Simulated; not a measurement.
# SiC (F-43m): Li_Si, q = −1, part 2 of 2

One charge state (−1) of a substitutional impurity in SiC (F-43m), run in a cell of 54 host atoms with 1 Si taken out and 1 Li put in.

Plane-wave PAW DFT, r2SCAN; relaxation and single points of a defect supercell at fixed charge in a uniform background.

So far: The starting structure; Geometry, r2SCAN.

## (3) Single point

Level of this step: plane-wave PAW DFT, r2SCAN; single point of a charged defect supercell on the structure relaxed with r2SCAN; PAW set soft_1.

This run also reports how far each state near the gap is spread.

Contents of qm1.point/input.yaml:

```yaml
crystal:
  checkpoint: "../qm1.relax.run"
  host: checkpoint
total_charge: -1
basis:
  ecutwfc: 500
  xc_grid: 2
hamiltonian:
  xc: r2scan
  pseudopotentials: { kind: paw, paw: { folder: soft_1 } }
kpoints:
  mp_grid: { grid: [2, 2, 2], shift: [0.5, 0.5, 0.5] }
scf:
  occupations: { method: fixed }
  max_iter: 100
output:
  forces: true
  eigenvalues: true
  charged_corrections:
    epsilon: 7.06
    static_epsilon: 10.43
    defect_position: [0.333333, 0.666667, 0.666667]
  eigenstates: { localisation: true }
  populations: true
  band_densities: [{ bands: [v1, v1] }, { bands: [c1, c1] }]
  write_density: true
  write_potential: true
  volumetric_format: npy
  elf: true
checkpoint:
  read: "../qm1.relax.run"
  write: "../qm1.point.run"
  compress: false
  write_wavefunctions: false
  write_every: 100000
```

Launch:

```console
$ dft run input.yaml --threads 4 --pin off --max-ram 7536MiB --backend cpu --events-out ev --progress --plain --runs-dir out
```

Numbers of over 12 decimals in the logs are rounded to 6 here.

The program printed:

```text
[...]
crystal.checkpoint: the structure is that of <dir>, a `relax` run, at its step 8: its result, under r2scan at a charge of -1 e; 54 atoms read, 0 with a starting moment; crystal.structure_sha256 for this input is
[...]
Crystal: 54 atoms, lattice volume = 558.142 Å³
Basis set: ecut = 500 eV, 14163 PW (Γ), exchange–correlation on 144×144×144 points (8 copies of the dense FFT grid, shifted against one another)
Bands: 162, of which v1, the nominal top of the filled ones, is band 108 counted from 1 (107 counted from 0)
Symmetry: 1 space group operations
[...]
k-points: 4 of 8 (time reversal used)
[...]
Stability of the state it starts from, as read at its close in the unpolarized treatment: read negative in part (Ritz values of 1 − χ₀K, real part plus size of imaginary part, from -120 to 1.1, by its mixing steps under no symmetry)
[...]
SCF iter   1: F=—  HF=-23616.504249 eV  |F-HF|=—  |Δ(HF+E_count)|=         —  Δρ=2.12e-6  dr2=5.52e-8  dr2_τ=1.30e-9  ethr=8.07e-11  ⟨swp⟩=3.0  Hψ=1521  notcnv=0
[...]
SCF iter   9: F=-23616.504249 eV  HF=-23616.504249 eV  |F-HF|=8.85e-9  |Δ(HF+E_count)|=  3.75e-10  Δρ=8.98e-7  dr2=1.05e-8  dr2_τ=3.10e-10  ethr=2.55e-11  ⟨swp⟩=5.2  Hψ=2678  notcnv=0
SCF 1 converged in 9 iterations: F = -23616.504249 eV  dr2 = 1.05e-8
[...]
SCF converged after 9 iterations
Free energy (F): -23616.504249 eV
[...]
Internal energy: -23616.504249 eV  (E = F + TS)
E sigma→0 (E₀):  -23616.504249 eV
Fermi energy:    9.841844 eV
[...]
--- Forces (eV/Å), atoms counted from 1 ---
  atom   1  Si     0.00015966    -0.00266010     0.00144563
  atom   2  C     -0.00100594    -0.00029244     0.00239445
  [... 2 atoms left out ...]
  atom   5  Si     0.00307683    -0.00495051    -0.01612440
  [... 12 atoms left out ...]
  atom  18  C      0.00155606     0.00829358     0.01378674
  [... 4 atoms left out ...]
  atom  23  Si     0.00789136    -0.00429012     0.00123158
  [... 6 atoms left out ...]
  atom  30  C     -0.00616126    -0.00086108     0.01063200
  atom  31  Si     0.00161537    -0.00317215    -0.00679961
  [... 2 atoms left out ...]
  atom  34  C     -0.00571910     0.00643042    -0.00642112
  atom  35  Li    -0.00089609    -0.00539189    -0.00518961
  atom  36  C      0.01403314     0.00199210     0.00185025
  [... 10 atoms left out ...]
  atom  47  Si    -0.00225955    -0.00548756    -0.00423707
  [... 5 atoms left out ...]
  atom  53  Si    -0.01021372     0.00650711     0.00372068
  [... 1 atom left out ...]
  max |Σ_I F_I| component: 1.17e-3 eV/Å
--- Charged-cell corrections in eV (Makov–Payne, q = -1.000 e, ε = 7.060 of the electrons, 10.430 with the ions) ---
[...]
E_corr1          = +0.357746  (monopole, q²α_M/2εL)
  F Makov-Payne    = n/a  (the rows are of the electrons' constant alone; dft place-levels tells what screens the charge)
[...]
--- Band table (eV) ---
[...]
[... further k-points left out ...]
--- Löwdin populations: 54 sites ---
  site symbol       q [e]
     0     Si      2.9593
     1      C      4.9751
  [... 2 atoms left out ...]
     4     Si      2.9612
  [... 12 atoms left out ...]
    17      C      4.9540
  [... 4 atoms left out ...]
    22     Si      2.9518
  [... 6 atoms left out ...]
    29      C      5.0157
    30     Si      2.9591
  [... 2 atoms left out ...]
    33      C      4.9821
    34     Li      2.2935
    35      C      5.1267
  [... 10 atoms left out ...]
    46     Si      2.9658
  [... 5 atoms left out ...]
    52     Si      2.9583
  [... 1 atom left out ...]
  spilling = 0.010517 (of n_electrons = 216.000000)
--- Band densities, each state counted as filled ---
  window                                       electrons  max residual (eV)  cut levels
  bands: [v1, v1]                               2.000000             5.7e-7           1
  bands: [c1, c1]                               2.000000             8.2e-7           1
```

Run time: 38 s. Hardware: 4 threads of Intel Xeon Platinum 8259CL at 2.50GHz (Skylake/Cascade Lake), shared host; peak memory 2.5 GiB; 2.3 min of CPU time.

From eigenstates.tsv, first k-point; energies on the run's zero. The participation number counts the atoms that a state is spread over, of 54; bands count from 0.

| spin | band | energy (eV) | occupation | participation | largest share on | share |
| --- | --- | --- | --- | --- | --- | --- |
| both | 102 | 8.384 | 2.00 | 34.3 | C36 | 0.06 |
| both | 103 | 8.392 | 2.00 | 34.1 | C36 | 0.06 |
| both | 104 | 8.812 | 2.00 | 33.5 | C52 | 0.05 |
| both | 105 | 8.816 | 2.00 | 33.5 | C22 | 0.05 |
| both | 106 | 9.558 | 2.00 | 5.5 | C36 | 0.39 |
| both | 107 | 9.842 | 2.00 | 9.0 | C34 | 0.24 |
| both | 108 | 9.843 | 0.00 | 9.1 | C18 | 0.22 |
| both | 109 | 12.055 | 0.00 | 48.2 | Si7 | 0.03 |
| both | 110 | 12.056 | 0.00 | 48.2 | Si15 | 0.03 |
| both | 111 | 12.063 | 0.00 | 48.1 | Si19 | 0.03 |
| both | 112 | 12.821 | 0.00 | 46.4 | Si19 | 0.03 |

Valence electrons by atom (Löwdin), nearest atoms first, with the excess over far atoms of the same element, which can also hold differences between inequivalent host sites (the log counts sites from 0):

| atom | distance from the centre (Å) | electrons | excess |
| --- | --- | --- | --- |
| Li35 | 0.08 | 2.294 | - |
| C36 | 2.01 | 5.127 | 0.157 |
| C34 | 2.06 | 4.982 | 0.012 |
| C30 | 2.06 | 5.016 | 0.046 |
| C18 | 2.06 | 4.954 | -0.016 |
| Si31 | 3.05 | 2.959 | -0.001 |
| Si53 | 3.05 | 2.958 | -0.002 |
| Si47 | 3.06 | 2.966 | 0.006 |

Smooth density of the highest filled band in the ac plane at fractional y = 0.667, through the centre, with atoms of Si and Li within 0.45 Å of it.

Values in units of 1e-2 Å⁻³, 13 rows by 16 columns, each cell a mean:
```
0.2 0.2 0.1 0.1 0.2 0.3 0.4 0.4 0.2 0.1 0.1 0.1 0.1 0.1 0.1 0.3
0.5 0.6 0.8 0.4 0.8 1.7 1.0 1.3 1.0 0.2 0.2 0.2 0.3 0.3 0.1 0.6
0.8 1.4 3.2 1.4 1.0 4.0 8.0 3.3 1.3 0.9 0.4 1.3 0.8 1.1 0.5 0.6
0.4 0.8 2.7 2.2 0.9 2.0 7.0 8.4 2.0 0.6 0.3 1.4 1.6 0.8 1.0 0.3
0.1 0.2 0.5 0.8 0.7 1.3 1.3 2.7 2.1 0.6 0.2 0.3 0.6 0.3 0.2 0.1
0.1 0.0 0.1 0.1 0.3 1.0 1.6 1.1 0.6 0.3 0.1 0.1 0.1 0.0 0.0 0.0
0.0 0.1 0.0 0.0 0.2 1.0 3.1 3.1 1.1 0.3 0.0 0.1 0.2 0.1 0.0 0.0
0.0 0.0 0.1 0.0 0.1 0.3 0.9 1.4 0.7 0.3 0.1 0.1 0.2 0.1 0.0 0.0
0.0 0.0 0.0 0.0 0.0 0.1 0.4 0.8 0.7 0.4 0.1 0.1 0.1 0.0 0.0 0.0
0.0 0.0 0.0 0.0 0.1 0.4 0.7 0.4 0.3 0.3 0.2 0.4 0.2 0.0 0.0 0.0
0.0 0.0 0.1 0.0 0.1 0.3 0.9 1.0 0.3 0.1 0.2 0.6 0.7 0.3 0.1 0.0
0.1 0.1 0.2 0.1 0.1 0.9 1.5 0.9 0.4 0.2 0.1 0.2 0.5 0.7 0.4 0.1
0.1 0.1 0.1 0.1 0.1 0.4 1.2 1.2 0.4 0.1 0.0 0.1 0.2 0.5 0.4 0.1
```
Columns run along a (9.2 Å), rows up along c (9.2 Å). Atoms in or near the plane, at fractional coordinates: Si at (0.00, 0.00), Si at (0.00, 0.33), Si at (0.00, 0.67), Si at (0.34, 0.99), Si at (0.33, 0.33), Li at (0.34, 0.67), Si at (0.67, 0.00), Si at (0.67, 0.34), Si at (0.66, 0.67).

Smooth density of the lowest empty band in the ac plane at fractional y = 0.667, through the centre, with atoms of Si and Li within 0.45 Å of it.

Ten steps, logarithmic in the rise over the least value, from '_' (0.000 Å⁻³) to '@' (0.088 Å⁻³), each cell a mean:
```
::....__________....::----::::..______..::::--::::::
==------::....::::::====--::..____..........__..--==
++====++==--::------==++++--::__..::::......__::==++
**++**##**++----========++++--::::--------::..::==++
++==##@@%%##++==++****++==++++--::--========--::--++
==--##@@@@%%**++++**####++======----======++++==::==
::::**%%@@%%##**++++******====--::::--====++++++--::
..::++**####******====++++==----....::------==++==::
....--==++++++==++**========--::..__......::::----..
......::----====++****++==--::..____..______......__
..::..__..::--==**##%%##**==::..______..____________
..::::..____::==**%%@@@@%%**==::______....__________
..::::::..__..--**##@@@@@@##++--..____......________
____..::::..__::==++##%%%%**==--::__..::::....______
______::::::::..::::::--==++==--::......::::..______
______....::........--==++****++--............______
________________::::--==++**++++--::--::____________
______________..--==------====--::==++++--..________
______________::==++++==::::....::++****++::________
........______..--++**++==::____::++**##++--..______
..::::....____..::==++++==--....::==++**++====--..__
..::::::....____::--======--......::----==****++==..
..................--======--::..__......==**##**++::
....____________....--====--::..______::--++++++==::
```
Columns run along a (9.2 Å), rows up along c (9.2 Å). Atoms in or near the plane, at fractional coordinates: Si at (0.00, 0.00), Si at (0.00, 0.33), Si at (0.00, 0.67), Si at (0.34, 0.99), Si at (0.33, 0.33), Li at (0.34, 0.67), Si at (0.67, 0.00), Si at (0.67, 0.34), Si at (0.66, 0.67).

Electrostatic potential energy in the ac plane at fractional y = 0.667, through the centre, with atoms of Si and Li within 0.45 Å of it. With pseudopotentials it is smooth inside the atoms' cores, unlike the true potential.

Ten even steps from '0' (-25 eV) to '9' (12 eV), each cell a mean:
```
31179971240389950220599840
10279997200389985101589984
76689999865789999766799998
87899999998889999987899999
87689999998678888886588888
57679998899778732476468632
13789984248998600126778500
61489994005999712612898603
31179997313899951210699840
10279999866899985202689984
76689999999999999766899998
98789999999999999987899999
87568888898789877886588878
57657852368668742477568633
13777730115777610126778500
51489840540688722622798603
31179972130389961220699840
10279997300489986201689984
76689999866789999866799998
98789999987889999987899999
87568988887578888886589888
57657863477557742476468633
03778730015778610026778500
61489840540689722622798603
```
Columns run along a (9.2 Å; values clipped at the 3rd and 97th percentile), rows up along c (9.2 Å). Atoms in or near the plane, at fractional coordinates: Si at (0.00, 0.00), Si at (0.00, 0.33), Si at (0.00, 0.67), Si at (0.34, 0.99), Si at (0.33, 0.33), Li at (0.34, 0.67), Si at (0.67, 0.00), Si at (0.67, 0.34), Si at (0.66, 0.67).

From the caveats of place-levels on the r2SCAN run of this state at a 2×2×2 shifted mesh, each cut to its opening words:

- charge −1: its alignment with the host at atomic sites is doubtful: the mean over the far sites moves by +0.0727 eV from their farther parts to their nearer, more than [...]
- charge −1: the far atoms show a dipole or second moment of the defect's charge, for which the correction takes or leaves out 0.132 eV: further moments aren't read, and [...]
- charge −1: filled levels lie above empty ones at the fixed electron count

## (4) What came out

| Item | Value |
| --- | --- |
| charge | −1 |
| total moment | none, the run has no spin polarisation |
| energy over the lowest state of this charge, uncorrected | 0.40 eV |
| energy gained in the first finished relaxation of this state as set up | 2.31 eV, from the randomly displaced start |
| largest displacement from the ideal sites | 0.18 Å |
| neighbours of Li35 | C 1.96, C 2.03, C 2.09, C 2.12, Si 2.98, Si 2.99, Si 3.01, Si 3.03, Si 3.04, Si 3.05 Å |
| correction by place-levels, image charge and alignment (r2SCAN) | 0.52 eV |
| move of Li35 off its site | 0.08 Å |
| states at the filling edge | highest filled above lowest empty |

In words: At charge −1 the cell relaxes by 2.31 eV from its start (a figure that depends in part on that start) in its first finished relaxation; after the last one (r2SCAN) atoms stand up to 0.18 Å from the ideal sites. place-levels (r2SCAN) holds charge −1 at 2 μB (lowest) and 0 μB (0.42 eV over the lowest), and puts (0/−1) at 0.79 eV and (−1/−2) at 1.60 eV above the valence top, with a gap of 1.71 eV. Another run of this charge, with another spin or start, lies 0.40 eV lower under r2SCAN at a 2×2×2 shifted mesh, so this is not the ground state. The energy fell by 2.310 eV from the randomly displaced start; against the sites as typed, C18 ends farthest off, by 0.18 Å. Under r2SCAN at a 2×2×2 shifted mesh, the highest filled level lies above the lowest empty one, over k-points or spin channels, which fixed occupations don't describe. What this leaves open: r2SCAN makes the gap too small and tends to spread out bound carriers.

[Logs are printed without paths, hosts, clocks, repeated set-up lines and the standing remarks that a program may print on its own settings, such as how far it seeks lower states.]

[Hosts, paths, dates, database ids (printed as entryN), source tags and the programs' standing remarks are cut or masked in the printed files.]

[A defect's name tells the site on which it was built; relaxed atoms can leave that site.]

[For some hosts the program warned that the k-mesh of the response run may be too coarse for force constants and the static dielectric constant; such warnings are not shown here.]
